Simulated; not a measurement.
# Si_Hf in HfO2 (P2_1/c), charge +1, part 2 of 2

One charge state (+1) of a substitutional impurity in HfO2 (P2_1/c), run in a cell of 96 host atoms with 1 Hf taken out and 1 Si put in.

Plane-wave PAW DFT, r2SCAN; relaxation and single points of a defect supercell at fixed charge in a uniform background.

So far: The starting structure; Relaxation, r2SCAN.

## 3. Single point on the relaxed structure

Level of this step: plane-wave PAW DFT, r2SCAN; single point of a charged defect supercell on the structure relaxed with r2SCAN; PAW set soft_1.

Defect states can disperse in a cell of this size, so the energy is taken again at a 2×2×2 shifted mesh, on the relaxed structure. This run also reports how far each state near the gap is spread, and the spin density at the nuclei.

The sampling is now a 2×2×2 shifted mesh.

qp1_M1.point/input.yaml

```yaml
crystal:
  checkpoint: "../qp1_M1.relax.run"
  host: checkpoint
total_charge: 1
basis:
  ecutwfc: 500
  xc_grid: 2
hamiltonian:
  xc: r2scan
  pseudopotentials: { kind: paw, paw: { folder: soft_1 } }
kpoints:
  mp_grid: { grid: [2, 2, 2], shift: [0.5, 0.5, 0.5] }
magnetization:
  spin_polarized: true
  initial_magnetization: 1
  spin_locking: { lock_magnetization: hard }
scf:
  occupations: { method: fermi_dirac, width: 0.01 }
  max_iter: 80
output:
  forces: true
  eigenvalues: true
  charged_corrections:
    epsilon: [[5.04, 0.0, 0.14], [0.0, 5.07, 0.0], [0.14, 0.0, 4.75]]
    static_epsilon: [[20.65, 0.0, 1.35], [0.0, 18.84, 0.0], [1.35, 0.0, 15.26]]
    defect_position: [0.638089, 0.520914, 0.604131]
  eigenstates: { localisation: true }
  populations: true
  efg: {}
checkpoint:
  read: "../qp1_M1.relax.run"
  write: "../qp1_M1.point.run"
  compress: false
  write_wavefunctions: false
  write_every: 100000
```

Run with:

```sh
> dft run input.yaml --threads 5 --pin off --max-ram 37683MiB --backend cuda --events-out ev --progress --plain --runs-dir out
```

Numbers of over 12 decimals in the logs are rounded to 6 here.

The program printed:

```text
[...]
crystal.checkpoint: the structure is that of <dir>, a `relax` run, at its step 15: its result, under r2scan at a charge of 1 e; 96 atoms read, 0 with a starting moment; crystal.structure_sha256 for this input is
Hf: output.efg is read without spin–orbit coupling, which moves field gradients at and beside such atoms by some per cent and up to a factor of two; PAW files take it under magnetization.noncollinear and magnetization.spin_orbit
[...]
concurrent solve slots: 4 of 5 are kept, ahead of what memory takes: no pass of the eigensolver takes more rounds on 4
[...]
GPU FFT provider: cuFFT
GPU libraries: cuBLAS 13.8.2, cuFFT 12.4.0, cuSOLVER 12.3.4
Crystal: 96 atoms, lattice volume = 1107.655 Å³
Basis set: ecut = 500 eV, 28081 PW (Γ), exchange–correlation on 150×160×160 points (8 copies of the dense FFT grid, shifted against one another)
Bands: 717, of which v1, the nominal top of the filled ones, is band 597 counted from 1 (596 counted from 0)
Symmetry: 1 space group operations
[...]
k-points: 4 of 8 (time reversal used)
[...]
Stability of the state it starts from, as read at its close in the collinear treatment: not read, because the mixer in use, unlike msr1, does not test its closes by its own steps (another_mixer); its run was given moments
Starting moments: Σ|m| = 1 μB on 96 of 96 sites; this step starts from the density that it was given
[...]
GPU buffer pool allocated for 480000 grid points (all kernels)
[...]
SCF iter   7: F=-524982.049796 eV  HF=-524982.049796 eV  |F-HF|=2.79e-9  |Δ(HF+E_count)|=  1.16e-10  Δρ=1.03e-6 (↑1.03e-6 ↓9.86e-7)  dr2=2.80e-8  dr2_τ=4.89e-10  dr2_m=3.68e-10  M=1.000 μB ∫|m|=1.190 μB  ethr=8.38e-12  ⟨swp⟩=3.0  Hψ=15306  notcnv=0
SCF 1 converged in 7 iterations: F = -524982.049796 eV  dr2 = 2.80e-8
[...]
some or all of what a close reads of its open shells is tried by no SCF: some or all of their fillings by name were not asked, since the model of its bands would take too long in so large a cell. [...]
this state was not tested for a lower state beside it, because the mixer in use, unlike msr1, does not test its closes by its own steps (another_mixer; see scf.mixing.algorithm and scf.lower_state_search)
SCF converged after 7 iterations
Magnetization: 1.0000 μB (597.0000 up, 596.0000 down)
Absolute magnetization: 1.1920 μB (∫|ρ↑−ρ↓|, with the PAW one-centre terms)
[...]
Per-site moments (μB) at R_I (Å): [(8.340140891125206e-7, 0.839068), (0.000128567, 0.838381), (2.1180229965203987e-6, 0.840648), [... 93 left out ...]
Free energy (F): -524982.049796 eV
[...]
Internal energy: -524982.049796 eV  (E = F + TS)
E sigma→0 (E₀):  -524982.049796 eV
Fermi energy:    12.609053 (↑ 14.631123, ↓ 12.607608) eV
[...]
--- Forces (eV/Å), atoms counted from 1 ---
  atom   1  Hf     0.00230280    -0.01309170    -0.00469334
  atom   2  Hf     0.00903990     0.00218852     0.00214630
  [... 19 atoms left out ...]
  atom  22  O     -0.00332497    -0.00416148    -0.00476289
  [... 30 atoms left out ...]
  atom  53  O      0.00312168     0.00097374    -0.00491332
  [... 14 atoms left out ...]
  atom  68  O     -0.00149911    -0.00439167    -0.01229388
  [... 4 atoms left out ...]
  atom  73  Hf     0.00027905     0.00012243    -0.00568444
  [... 10 atoms left out ...]
  atom  84  O     -0.00008417     0.00012818    -0.00288355
  [... 3 atoms left out ...]
  atom  88  Si    -0.00261298     0.00897559     0.01404593
  [... 1 atom left out ...]
  atom  90  O      0.00220527    -0.00135088    -0.00826051
  atom  91  O     -0.00308252    -0.00695230     0.00098368
  [... 1 atom left out ...]
  atom  93  O      0.00322331    -0.00005778    -0.00377106
  [... 3 atoms left out ...]
  max |Σ_I F_I| component: 2.19e-3 eV/Å
--- PAW observables at the nuclei: V_zz in 10²¹ V/m², potentials from the cell's mean, atoms counted from 1 ---
  [... 2 lines on atoms farther from the defect left out ...]
  atom   2  Hf V_zz =   +14.071285   η = 0.2582   by run symmetry: allowed
            electrostatic potential = -14184.809665 V   contact ρ = 8672076.270704 e/Å³   contact ρ_s (e/Å³): all electrons +0.052286, valence +0.050042
  [... 38 lines on atoms farther from the defect left out ...]
  atom  22  O  V_zz =    +6.376621   η = 0.2678   by run symmetry: allowed
[...]
atom  53  O  V_zz =    +1.797803   η = 0.2465   by run symmetry: allowed
[...]
atom  68  O  V_zz =    -9.262585   η = 0.0871   by run symmetry: allowed
[...]
atom  73  Hf V_zz =   +14.181796   η = 0.3815   by run symmetry: allowed
[...]
atom  84  O  V_zz =    +3.904171   η = 0.5604   by run symmetry: allowed
[...]
atom  88  Si V_zz =    +2.063526   η = 0.6256   by run symmetry: allowed
[...]
atom  90  O  V_zz =   +11.844401   η = 0.0388   by run symmetry: allowed
[...]
atom  91  O  V_zz =    +5.080289   η = 0.5632   by run symmetry: allowed
[...]
atom  93  O  V_zz =    +6.853090   η = 0.6522   by run symmetry: allowed
[...]
F Makov-Payne    = n/a  (the rows are of the electrons' constant alone; dft place-levels tells what screens the charge)
[...]
--- Band table (eV; the first three rows and the last of 8) ---
[...]
[... further k-points left out ...]
--- Löwdin populations: 96 sites ---
  site symbol       q [e]    m [muB]
     0     Hf     24.4767    -0.0000
     1     Hf     24.4818    -0.0000
  [... 19 atoms left out ...]
    21      O      6.7253     0.0116
  [... 30 atoms left out ...]
    52      O      6.6966     0.0162
  [... 14 atoms left out ...]
    67      O      6.6739     0.3217
  [... 4 atoms left out ...]
    72     Hf     24.4642    -0.0007
  [... 10 atoms left out ...]
    83      O      6.7018     0.0010
  [... 3 atoms left out ...]
    87     Si      2.3668    -0.0112
  [... 1 atom left out ...]
    89      O      6.4999     0.5461
    90      O      6.7482     0.0169
  [... 1 atom left out ...]
    92      O      6.7505     0.0131
  [... 3 atoms left out ...]
  spilling = 0.002812 (of n_electrons = 1193.000000)
```

The job ended after 46 s (1 × NVIDIA H100 80GB HBM3 with 5 threads of AMD EPYC 7R13 (Zen 3), shared host; peak memory 5.2 GiB; 3.1 min of CPU time).

Under r2SCAN at a 2×2×2 shifted mesh the largest force component on this structure is 0.02 eV/Å.

From eigenstates.tsv, first k-point; energies on the run's zero. The participation number counts the atoms that a state is spread over, of 96; bands count from 0.

```tsv
spin	band	energy (eV)	occupation	participation	largest share on	share
down	590	11.867	1.00	46.8	O10	0.05
down	591	11.909	1.00	38.4	O59	0.05
down	592	11.958	1.00	58.0	O91	0.04
down	593	11.999	1.00	37.3	O94	0.06
down	594	12.166	1.00	20.2	O22	0.09
down	595	12.246	1.00	20.5	O94	0.07
down	596	12.967	0.00	3.5	O90	0.45
down	597	17.105	0.00	60.8	Hf73	0.04
down	598	17.155	0.00	51.4	Hf63	0.06
down	599	17.287	0.00	61.7	Hf15	0.04
down	600	17.428	0.00	53.2	Hf39	0.06
up	591	11.861	1.00	40.7	O57	0.06
up	592	11.890	1.00	39.0	O59	0.06
up	593	11.951	1.00	61.8	O67	0.03
up	594	11.986	1.00	36.7	O94	0.06
up	595	12.159	1.00	20.9	O22	0.09
up	596	12.237	1.00	20.7	O94	0.07
up	597	17.103	0.00	60.8	Hf73	0.04
up	598	17.146	0.00	50.8	Hf63	0.06
up	599	17.280	0.00	60.9	Hf15	0.04
up	600	17.425	0.00	52.8	Hf39	0.06
up	601	17.454	0.00	53.0	Hf15	0.05
```

Under r2SCAN at the first k-point of a 2×2×2 shifted mesh, the highest filled state is spin down, spread over 20 of 96 atoms, and the lowest empty one, 0.72 eV above it, is spin down, spread over 4 of 96 atoms.

Löwdin populations of the atoms near the centre, and their excess over far atoms of the same element, which can also hold differences between inequivalent host sites (the log counts sites from 0):

```tsv
atom	distance from the centre (Å)	electrons	excess
Si88	0.31	2.367	-
O68	1.51	6.674	-0.023
O91	1.80	6.748	0.052
O93	1.85	6.750	0.054
O22	1.90	6.725	0.029
O84	2.02	6.702	0.005
O53	2.38	6.697	0.000
O90	2.63	6.500	-0.197
```

The largest moments in the atoms' spheres: O90 0.49, O68 0.27, O95 0.08, O53 0.02, O91 0.01, O79 0.01 μB.

Contact couplings A = (2/3) μ0 ge μB gN μN ρs / (2S h), for each element's most abundant magnetic isotope:

```tsv
atom	isotope	distance from the centre (Å)	contact spin density (e/Å³)	A (MHz)
O90	17O	2.63	0.707	-63.5
O68	17O	1.51	0.464	-41.7
Hf62	177Hf	3.59	-0.761	-20.5
Hf87	177Hf	3.43	-0.482	-13.0
O95	17O	4.98	0.142	-12.7
Si88	29Si	0.31	-0.0952	12.5
Hf85	177Hf	3.45	-0.372	-10.0
O53	17O	2.38	0.0487	-4.4
O79	17O	4.52	0.0380	-3.4
Hf37	177Hf	5.78	-0.117	-3.1
```

From the caveats of place-levels on the r2SCAN run of this state at a 2×2×2 shifted mesh, each cut to its opening words:

- charge +1 (1 μB): its displacements don't fall off away from the defect: farther atoms stand 0.028 Å off the host's places
- charge +1 (1 μB): flagged: stability check not made

## 4. Outcome

| Item | Value |
| --- | --- |
| charge | +1 |
| total moment | 1.00 μB, locked in the input |
| energy gained in the first finished relaxation of this state as set up | 4.68 eV, from the randomly displaced start |
| largest displacement from the ideal sites | 0.72 Å |
| neighbours of Si88 | O 1.71, O 1.76, O 1.77, O 1.79, O 1.88, O 2.51 Å |
| correction by place-levels, image charge and alignment (r2SCAN) | -0.20 eV |
| move of Si88 off its site | 0.31 Å |
| highest filled state at the first k-point | spin down, spread over 20 of 96 atoms |
| lowest empty state at the first k-point | 0.72 eV above it, spin down, spread over 4 of 96 atoms |
| largest moment in an atom's sphere | 0.49 μB on O90 |
| largest contact hyperfine coupling | -64 MHz (17O, O90) |

**Reading.** At charge +1 the cell relaxes by 4.68 eV from its start (a figure that depends in part on that start) in its first finished relaxation; after the last one (r2SCAN) atoms stand up to 0.72 Å from the ideal sites; at the first k-point the highest filled state is spread over 20 of 96 atoms and the lowest empty one lies 0.72 eV above it. place-levels (r2SCAN) holds charge +1 at 1 μB, and puts (+1/0) at 0.10 eV above the valence top, with a gap of 4.60 eV. The energy fell by 4.681 eV from the randomly displaced start; against the sites as typed, O68 ends farthest off, by 0.72 Å, once the mean shift is taken out. Against a neutral run at the same places, place-levels reads the difference in charge as narrow (1.40 Å where it is widest against the cell, wide from 1.79 Å); the carrier so read can be that of either run. Limits: r2SCAN makes the gap too small and tends to spread out bound carriers; spin–orbit coupling, which can matter with heavy atoms, is left out.

[Logs are printed without paths, hosts, clocks, repeated set-up lines and the standing remarks that a program may print on its own settings, such as how far it seeks lower states.]

[Hosts, paths, dates, database ids (printed as entryN), source tags and the programs' standing remarks are cut or masked in the printed files.]

[A defect's name tells the site on which it was built; relaxed atoms can leave that site.]

[For some hosts the program warned that the k-mesh of the response run may be too coarse for force constants and the static dielectric constant; such warnings are not shown here.]
